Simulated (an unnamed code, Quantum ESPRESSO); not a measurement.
**Rb2Te (Fm-3m): potentials for phonons**

Wanted: the same phonon run on Rb2Te (Fm-3m) at several levels.

Method: DFT LDA, scalar-relativistic, plane waves, JTH PAW pseudopotentials, in Quantum ESPRESSO 7.5.

**1. The structure**

It takes space group Fm-3m (No. 225, cubic). Conventional cell: a = 8.562 Å, b = 8.562 Å, c = 8.562 Å, α = 90.00°, β = 90.00°, γ = 90.00°. Rb has 4 Te at 3.71 Å nearest. Nearest to Te lie 8 Rb at 3.71 Å. Farther neighbours and most contacts between anions are not listed.

As a file:

```
CELL_PARAMETERS angstrom
-4.28110 0.00000 4.28110
0.00000 4.28110 4.28110
-4.28110 4.28110 0.00000
ATOMIC_POSITIONS crystal
Rb 0.75000 0.75000 0.75000
Rb 0.25000 0.25000 0.25000
Te 0.00000 0.00000 0.00000
```

**2. A probe with smearing**

Before anything dear is run, a loose run with smearing shows whether this is a metal and how far the cell is from rest.

probe.in reads:

```
 &control
    calculation='scf',
    prefix='x',
    outdir='./tmp',
    pseudo_dir='./pseudo',
    tprnfor=.true.,
    tstress=.true.,
    verbosity='high',
 /
 &system
    ibrav=2,
    celldm(1)=16.18022977,
    nat=3,
    ntyp=2,
    ecutwfc=40.0,
    ecutrho=200.0,
    occupations='smearing',
    smearing='gaussian',
    degauss=0.01,
 /
 &electrons
    conv_thr=1.0d-07,
    mixing_beta=0.7,
    electron_maxstep=100,
 /
ATOMIC_SPECIES
 Rb     85.4678  Rb.upf
 Te    127.6000  Te.upf
ATOMIC_POSITIONS crystal
 Rb     0.750000000   0.750000000   0.750000000
 Rb     0.250000000   0.250000000   0.250000000
 Te     0.000000000   0.000000000   0.000000000
K_POINTS automatic
 4 4 4 0 0 0
```

Launch:

```console
OMP_NUM_THREADS=1 mpirun -n 4 pw.x -nk 4 -in probe.in > probe.out
```

The program printed:

```text
[banners, grids, parts of the stress and lines that vanish by symmetry left out]
Program PWSCF v.7.5
     file Rb.upf: wavefunction(s)  4S 5S 4P 0P 0D renormalized
     file Te.upf: wavefunction(s)  0S 0P renormalized
[...]
kinetic-energy cutoff     =      40.0000  Ry
     charge density cutoff     =     200.0000  Ry
     scf convergence threshold =      1.0E-07
[...]
Exchange-correlation= SLA PW NOGX NOGC
                           (   1   4   0   0   0   0   0)
[...]
48 Sym. Ops., with inversion, found
[...]
(     0          1          0      )
                  (     0          0          1      )
[...]
(  0.0000000  1.0000000  0.0000000 )
                  (  0.0000000  0.0000000  1.0000000 )
[...]
(     1          0         -1      )
                  (     0          0         -1      )
[...]
(     0          1         -1      )
                  (     0          1          0      )
[...]
( -1.0000000  0.0000000  0.0000000 )
                  (  0.0000000  1.0000000  0.0000000 )
[...]
number of k points=     8  Gaussian smearing, width (Ry)=  0.0100
[...]
End of self-consistent calculation
[...]
the Fermi energy is     2.9380 ev
!    total energy              =    -816.87988176 Ry
[...]
convergence has been achieved in   9 iterations
[...]
atom    1 type  1   force =     0.00000000    0.00000000   -0.00000000
     atom    2 type  1   force =     0.00000000    0.00000000    0.00000000
     atom    3 type  2   force =     0.00000000    0.00000000    0.00000000
[...]
Total force =     0.000000     Total SCF correction =     0.000000
[...]
total   stress  (Ry/bohr**3)                   (kbar)     P=      -11.84
[...]
XML data file, charge density, pseudopotentials, collected wavefunctions

   JOB DONE.
```

Elapsed: 8.2 s, on 4 MPI ranks of Arm Neoverse N1, shared host; 33 s of CPU time.

Numbers from this step:

| Quantity | Value |
| --- | --- |
| volume per atom | 52.31 Å³ |
| pressure | -1.184 GPa |
| gap on the k-mesh | 1.636 eV |

A gap of 1.6 eV opens on this mesh, so the crystal is taken as an insulator; the start stands at -1.2 GPa.

**3. Relaxation**

Frequencies change by per cents with a per cent of volume, so the structure is first brought to rest at this level of theory.

relax.in reads:

```
 &control
    calculation='vc-relax',
    prefix='x',
    outdir='./tmp',
    pseudo_dir='./pseudo',
    tprnfor=.true.,
    tstress=.true.,
    forc_conv_thr=2.0d-05,
    etot_conv_thr=1.0d-07,
    nstep=40,
 /
 &system
    ibrav=2,
    celldm(1)=16.18022977,
    nat=3,
    ntyp=2,
    ecutwfc=40.0,
    ecutrho=200.0,
    occupations='fixed',
    nbnd=14,
 /
 &electrons
    conv_thr=1.0d-11,
    mixing_beta=0.7,
    electron_maxstep=100,
 /
 &ions
 /
 &cell
    press_conv_thr=0.1,
 /
ATOMIC_SPECIES
 Rb     85.4678  Rb.upf
 Te    127.6000  Te.upf
ATOMIC_POSITIONS crystal
 Rb     0.750000000   0.750000000   0.750000000
 Rb     0.250000000   0.250000000   0.250000000
 Te     0.000000000   0.000000000   0.000000000
K_POINTS automatic
 6 6 6 0 0 0
```

Launch:

```console
OMP_NUM_THREADS=1 mpirun -n 4 pw.x -nk 4 -in relax.in > relax.out
```

The program printed:

```text
[banners, grids, parts of the stress and lines that vanish by symmetry left out]
[banner, memory and clock lines left out]
Program PWSCF v.7.5

[...]
kinetic-energy cutoff     =      40.0000  Ry
     charge density cutoff     =     200.0000  Ry
     scf convergence threshold =      1.0E-11
[...]
energy convergence thresh.=      1.0E-07
     force convergence thresh. =      2.0E-05
     press convergence thresh. =      1.0E-01
     Exchange-correlation= SLA PW NOGX NOGC
                           (   1   4   0   0   0   0   0)
[...]
48 Sym. Ops., with inversion, found
[...]
number of k points=    16
[...]
End of self-consistent calculation
[...]
highest occupied, lowest unoccupied level (ev):     1.9530    3.5902
!    total energy              =    -816.87992796 Ry
[...]
convergence has been achieved in  20 iterations
[...]
atom    1 type  1   force =     0.00000000    0.00000000    0.00000000
     atom    2 type  1   force =     0.00000000    0.00000000    0.00000000
     atom    3 type  2   force =     0.00000000    0.00000000    0.00000000
     Total force =     0.000000     Total SCF correction =     0.000000
[...]
total   stress  (Ry/bohr**3)                   (kbar)     P=      -11.78
[...]
number of bfgs steps    =   0
[...]
CELL_PARAMETERS (alat= 16.18022977)
[...]
ATOMIC_POSITIONS (crystal)
Rb               0.7500000000        0.7500000000        0.7500000000
Rb               0.2500000000        0.2500000000        0.2500000000
Te              -0.0000000000        0.0000000000       -0.0000000000
[...]
New effective cutoffs (rho, wfc):  200.46   40.16
[...]
End of self-consistent calculation
[...]
highest occupied, lowest unoccupied level (ev):     1.9886    3.6347
!    total energy              =    -816.88042398 Ry
[...]
convergence has been achieved in  10 iterations
[...]
atom    1 type  1   force =     0.00000000    0.00000000   -0.00000000
     atom    2 type  1   force =     0.00000000    0.00000000    0.00000000
     atom    3 type  2   force =     0.00000000    0.00000000    0.00000000
     Total force =     0.000000     Total SCF correction =     0.000000
[...]
total   stress  (Ry/bohr**3)                   (kbar)     P=      -11.21
[...]
number of bfgs steps    =   1
[...]
WARNING: bfgs curvature condition failed, Theta= 0.844
[...]
CELL_PARAMETERS (alat= 16.18022977)
[...]
ATOMIC_POSITIONS (crystal)
Rb               0.7500000000        0.7500000000        0.7500000000
[...]
New effective cutoffs (rho, wfc):  201.67   40.40
[...]
End of self-consistent calculation
[...]
highest occupied, lowest unoccupied level (ev):     2.0427    3.7022
!    total energy              =    -816.88111781 Ry
[...]
convergence has been achieved in  14 iterations
[...]
atom    1 type  1   force =     0.00000000    0.00000000    0.00000000
     atom    2 type  1   force =    -0.00000000   -0.00000000   -0.00000000
     atom    3 type  2   force =    -0.00000000   -0.00000000    0.00000000
     Total force =     0.000000     Total SCF correction =     0.000000
[...]
total   stress  (Ry/bohr**3)                   (kbar)     P=      -10.33
[...]
number of bfgs steps    =   2
[...]
CELL_PARAMETERS (alat= 16.18022977)
[...]
highest occupied, lowest unoccupied level (ev):     2.4551    4.2110
!    total energy              =    -816.88412709 Ry
[...]
convergence has been achieved in  14 iterations
[...]
Total force =     0.000000     Total SCF correction =     0.000000
[...]
total   stress  (Ry/bohr**3)                   (kbar)     P=       -2.62
[...]
number of bfgs steps    =   5
[...]
New effective cutoffs (rho, wfc):  213.45   42.76
[...]
highest occupied, lowest unoccupied level (ev):     2.5893    4.3746
!    total energy              =    -816.88428553 Ry
[...]
convergence has been achieved in  13 iterations
[...]
Total force =     0.000000     Total SCF correction =     0.000000
[...]
total   stress  (Ry/bohr**3)                   (kbar)     P=        0.26
[...]
number of bfgs steps    =   6
[...]
New effective cutoffs (rho, wfc):  213.19   42.71
[...]
highest occupied, lowest unoccupied level (ev):     2.5772    4.3598
!    total energy              =    -816.88428698 Ry
[...]
convergence has been achieved in  10 iterations
[...]
atom    2 type  1   force =    -0.00000000   -0.00000000    0.00000000
     atom    3 type  2   force =     0.00000000    0.00000000    0.00000000
     Total force =     0.000000     Total SCF correction =     0.000000
[...]
total   stress  (Ry/bohr**3)                   (kbar)     P=       -0.01
[...]
number of bfgs steps    =   7
[...]
CELL_PARAMETERS (alat= 16.18022977)
[...]
ATOMIC_POSITIONS (crystal)
[...]
New effective cutoffs (rho, wfc):  213.20   42.71
[...]
End of self-consistent calculation
[...]
highest occupied, lowest unoccupied level (ev):     2.5776    4.3603
!    total energy              =    -816.88428698 Ry
[...]
convergence has been achieved in   7 iterations
[...]
atom    1 type  1   force =     0.00000000   -0.00000000    0.00000000
     atom    2 type  1   force =    -0.00000000    0.00000000   -0.00000000
     atom    3 type  2   force =     0.00000000    0.00000000    0.00000000
     Total force =     0.000000     Total SCF correction =     0.000000
[...]
total   stress  (Ry/bohr**3)                   (kbar)     P=       -0.00
[...]
bfgs converged in   9 scf cycles and   8 bfgs steps
[...]
End of BFGS Geometry Optimization
     Final enthalpy           =    -816.8842869837 Ry
     File ./tmp/x.bfgs deleted, as requested
[...]
CELL_PARAMETERS (alat= 16.18022977)
[...]
ATOMIC_POSITIONS (crystal)
[...]
Rb               0.2500000000        0.2500000000        0.2500000000
Te               0.0000000000        0.0000000000        0.0000000000
[...]
Final scf calculation at the relaxed structure.
[...]
kinetic-energy cutoff     =      40.0000  Ry
     charge density cutoff     =     200.0000  Ry
     scf convergence threshold =      1.0E-13
[...]
press convergence thresh. =      1.0E-01
     Exchange-correlation= SLA PW NOGX NOGC
                           (   1   4   0   0   0   0   0)
[...]
48 Sym. Ops., with inversion, found
[...]
number of k points=    16
[...]
c_bands:  1 eigenvalues not converged
     c_bands:  1 eigenvalues not converged
[...]
End of self-consistent calculation
[...]
highest occupied, lowest unoccupied level (ev):     2.5776    4.3603
!    total energy              =    -816.88422471 Ry
[...]
convergence has been achieved in  16 iterations
[...]
atom    1 type  1   force =    -0.00000000    0.00000000   -0.00000000
     atom    2 type  1   force =     0.00000000   -0.00000000    0.00000000
     atom    3 type  2   force =     0.00000000    0.00000000    0.00000000
     Total force =     0.000000     Total SCF correction =     0.000000
[...]
total   stress  (Ry/bohr**3)                   (kbar)     P=        0.02
[...]
XML data file, charge density, pseudopotentials, collected wavefunctions
```

Elapsed: 2.4 min, on 4 MPI ranks; 9.6 min of CPU time.

The steps of the relaxation:

```tsv
step	energy less that of the first step (eV)	largest force (eV/Å)	pressure (GPa)	volume (Å³)
1	0.0000	0.0000	-1.18	156.93
2	-0.0067	0.0000	-1.12	155.99
3	-0.0162	0.0000	-1.03	154.58
4	-0.0288	0.0000	-0.89	152.49
5	-0.0438	0.0000	-0.66	149.39
6	-0.0571	0.0000	-0.26	144.82
7	-0.0593	0.0000	0.03	141.97
8	-0.0593	0.0000	0.00	142.22
9	-0.0593	0.0000	0.00	142.21
10	-0.0585	0.0000	0.00	142.21
```

```tsv
conventional cell, symmetrised	before	after	change
a (Å)	8.562	8.286	-3.2 %
b (Å)	8.562	8.286	-3.2 %
c (Å)	8.562	8.286	-3.2 %
volume (Å³/atom)	52.31	47.40	-9.4 %
```

The relaxed structure:

```cif
data_structure
_symmetry_space_group_name_H-M 'P 1'
_symmetry_Int_Tables_number 1
_cell_length_a 5.8589
_cell_length_b 5.8589
_cell_length_c 5.8589
_cell_angle_alpha 60.000
_cell_angle_beta 60.000
_cell_angle_gamma 60.000
_cell_volume 142.21
loop_
_atom_site_label
_atom_site_type_symbol
_atom_site_fract_x
_atom_site_fract_y
_atom_site_fract_z
_atom_site_occupancy
Rb1 Rb 0.75000 0.75000 0.75000 1
Rb2 Rb 0.25000 0.25000 0.25000 1
Te3 Te 0.00000 0.00000 0.00000 1
```

The last row of the table of steps is pw.x's closing run on a basis chosen anew for the final cell, so its energy can jump.

This step gave:

```yaml
volume_per_atom: 47.40 Å³
pressure: 0.002 GPa
gap_on_the_k_mesh: 1.783 eV
```

The volume changes by -9.4 % from the cell with which this run began.

**4. Ground state**

The response is built on this ground state, so it is converged far tighter than an energy would need. With a gap, occupations are fixed, which also allows the response to an electric field.

scf.in reads:

```
 &control
    calculation='scf',
    prefix='x',
    outdir='./tmp',
    pseudo_dir='./pseudo',
    tprnfor=.true.,
    tstress=.true.,
 /
 &system
    ibrav=2,
    celldm(1)=15.65774582,
    nat=3,
    ntyp=2,
    ecutwfc=40.0,
    ecutrho=200.0,
    occupations='fixed',
    nbnd=14,
 /
 &electrons
    conv_thr=1.0d-12,
    mixing_beta=0.7,
    electron_maxstep=100,
 /
ATOMIC_SPECIES
 Rb     85.4678  Rb.upf
 Te    127.6000  Te.upf
ATOMIC_POSITIONS crystal
 Rb     0.750000000   0.750000000   0.750000000
 Rb     0.250000000   0.250000000   0.250000000
 Te     0.000000000   0.000000000   0.000000000
K_POINTS automatic
 6 6 6 0 0 0
```

Launch:

```console
OMP_NUM_THREADS=1 mpirun -n 4 pw.x -nk 4 -in scf.in > scf.out
```

The program printed:

```text
[banners, grids, parts of the stress and lines that vanish by symmetry left out]
[banner, memory and clock lines left out]
Program PWSCF v.7.5

[...]
kinetic-energy cutoff     =      40.0000  Ry
     charge density cutoff     =     200.0000  Ry
     scf convergence threshold =      1.0E-12
[...]
Exchange-correlation= SLA PW NOGX NOGC
                           (   1   4   0   0   0   0   0)
[...]
48 Sym. Ops., with inversion, found
[...]
number of k points=    16
[...]
End of self-consistent calculation
[...]
highest occupied, lowest unoccupied level (ev):     2.5776    4.3603
!    total energy              =    -816.88422471 Ry
[...]
convergence has been achieved in  17 iterations
[...]
atom    1 type  1   force =     0.00000000    0.00000000    0.00000000
     atom    2 type  1   force =    -0.00000000   -0.00000000   -0.00000000
     atom    3 type  2   force =     0.00000000    0.00000000    0.00000000
     Total force =     0.000000     Total SCF correction =     0.000000
[...]
total   stress  (Ry/bohr**3)                   (kbar)     P=        0.02
[...]
XML data file, charge density, pseudopotentials, collected wavefunctions
```

Run time: 20 s. Hardware: 4 MPI ranks; 79 s of CPU time.

The cell stands at 0.002 GPa, close enough for phonons.

(Continued in part 2 of 3.)

[Host names and launcher messages were left out of these logs when they were recorded.]

[Logs are printed without paths, hosts, clocks, repeated set-up lines and the standing remarks that a program may print on its own settings, such as how far it seeks lower states.]

[Hosts, paths, dates, database ids (printed as entryN), source tags and the programs' standing remarks are cut or masked in the printed files.]
